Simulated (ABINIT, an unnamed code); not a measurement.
An input for ABINIT 10.8.3 (Sr2GaSbO6 (I4/m)):

```
acell 3*1.0 Angstrom
rprim 
  -2.797294000000 2.797294000000 4.052986000000
  2.797294000000 -2.797294000000 4.052986000000
  2.797294000000 2.797294000000 -4.052986000000
ntypat 4
znucl 38 31 51 8
natom 10
typat 1 1 2 3 4 4 4 4 4 4
xred 
  0.750000000000 0.250000000000 0.500000000000
  0.250000000000 0.750000000000 0.500000000000
  0.000000000000 0.000000000000 0.000000000000
  0.500000000000 0.500000000000 0.000000000000
  0.791948000000 0.708613000000 0.500561000000
  0.291387000000 0.791948000000 0.083333333333
  0.708613000000 0.208052000000 0.916666666667
  0.208052000000 0.291387000000 0.499439000000
  0.747908000000 0.747908000000 0.000000000000
  0.252092000000 0.252092000000 0.000000000000
pp_dirpath "pseudos"
pseudos "Sr.upf, Ga.upf, Sb.upf, O.upf"
ecut 45
iscf -2
irdden 1
kptopt 0
nkpt 40
kpt 
  0.00000000 0.00000000 0.00000000
  0.00000000 0.00000000 0.12500000
  0.00000000 0.00000000 0.25000000
  0.00000000 0.00000000 0.37500000
  0.00000000 0.00000000 0.50000000
  0.06250000 0.06250000 0.43750000
  0.12500000 0.12500000 0.37500000
  0.18750000 0.18750000 0.31250000
  0.25000000 0.25000000 0.25000000
  0.18750000 0.31250000 0.18750000
  0.12500000 0.37500000 0.12500000
  0.06250000 0.43750000 0.06250000
  0.00000000 0.50000000 0.00000000
  0.00000000 0.37500000 0.00000000
  0.00000000 0.25000000 0.00000000
  0.00000000 0.12500000 0.00000000
  0.00000000 0.00000000 0.00000000
  0.12500000 0.12500000 -0.12500000
  0.25000000 0.25000000 -0.25000000
  0.37500000 0.37500000 -0.37500000
  0.50000000 0.50000000 -0.50000000
  0.46727187 0.53272813 -0.46727187
  0.43454373 0.56545627 -0.43454373
  0.40181559 0.59818441 -0.40181559
  0.36908746 0.63091254 -0.36908746
  -0.36908746 0.36908746 0.36908746
  -0.27681559 0.27681559 0.27681559
  -0.18454373 0.18454373 0.18454373
  -0.09227187 0.09227187 0.09227187
  0.00000000 0.00000000 0.00000000
  0.00000000 0.00000000 0.50000000
  -0.05954373 0.05954373 0.50000000
  -0.11908746 0.11908746 0.50000000
  -0.17863119 0.17863119 0.50000000
  -0.23817492 0.23817492 0.50000000
  0.50000000 0.50000000 -0.23817492
  0.50000000 0.50000000 -0.30363119
  0.50000000 0.50000000 -0.36908746
  0.50000000 0.50000000 -0.43454373
  0.50000000 0.50000000 -0.50000000
istwfk *1
nband 57
nbdbuf 2
tolwfr 1e-08
nstep 40
prtwf 0
prtvol 0
indata_prefix "in"
outdata_prefix "out"
tmpdata_prefix "tmp"
```

```sh
OMP_NUM_THREADS=1 mpirun -n 16 abinit run.abi > log
```

Question: Estimate wall time and host memory on 16 MPI ranks of Arm Neoverse V1, shared host.

It took 2.3 min; on shared hardware allow 69 s to 4.6 min. Peak host memory was 2.0 GiB.

[Paths, hosts, dates, memory and timing lines, banners, echoed tables and standing remarks are left out of the program output.]

[Logs are printed without paths, hosts, clocks, repeated set-up lines and the standing remarks that a program may print on its own settings, such as how far it seeks lower states.]

[Runs of the session that timed out or met a known fault of the program may be left out.]

[Hosts, paths, dates, database ids (printed as entryN), source tags and the programs' standing remarks are cut or masked in the printed files.]

[G0W0 gaps are taken among the corrected bands and points alone; a level outside them can change the order at an edge.]

[Where the unnamed code stands beside ABINIT at settings called matched, ABINIT's density can come from a denser mesh and the files from another edition; pairs whose starting gaps differed by over 0.03 eV were left out, so agreement reads better than it is.]
